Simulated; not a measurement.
# Calculated records

### Molecular dynamics of cubic perovskite-type RbCaH3, size series (135 atoms)

The cell holds 135 atoms: 27 Rb, 27 Ca and 81 H. Its edges and angles: a = 13.641 Å, b = 13.641 Å, c = 13.641 Å, α = 90.0°, β = 90.0°, γ = 90.0°. It derives from RbCaH3 (cubic perovskite-type), repeated 3×3×3. cubic perovskite-type RbCaH3 (cell 4.547, 4.547, 4.547, 90, 90, 90), 3 x 3 x 3 conventional cells; every coordinate displaced by a Gaussian of 0.05 A.

- method: Kohn-Sham DFT, PBE, PAW (set soft_2), plane waves
- program: unnamed code
- settings of one run: cutoff 420 eV, 1×1×1 k-mesh, Gaussian occupations, smearing width 0.05 eV, threads 4, repeats 1×1×1
- cost: 3 runs, 37 min in all on 4 threads of Arm Neoverse V2, shared host (the runs of this entry)
- notes: One k-point samples the zone, so gaps and level spacings can miss the band edges. The run spans 0.10 ps, too short for its means to be equilibrium values. The pressure of a single frame lacks the kinetic term, about 0.14 GPa here. Only the Γ point is sampled, in a cell whose shortest periodic width is 14 Å.
- mean temperature, second half: 191.7 K
- temperature swing, second half: 9.652 K
- mean pressure, second half: 0.2982 GPa
- slope of the conserved energy against time, by least squares: 0.0347 meV/atom/ps
- free energy per atom: -1026.7215 eV/atom
- density: 2.271 g/cm³
- pressure: 0.208 GPa
- r.m.s. force component: 0.2344 eV/Å
- spacing of highest filled and lowest empty level: 3.474 eV
- wall time of the 3 DFT runs: 37 min

Over the second half of 101 fs the temperature averages 192 K with swings of 10 K r.m.s. The conserved energy stays within 0.016 meV/atom, peak to peak. The mean temperature of 192 K lies well off the 300 K of the input, so the thermostat hasn't yet brought the run to equilibrium.

[Hosts, paths, dates, database ids (printed as entryN), source tags and the programs' standing remarks are cut or masked in the printed files.]
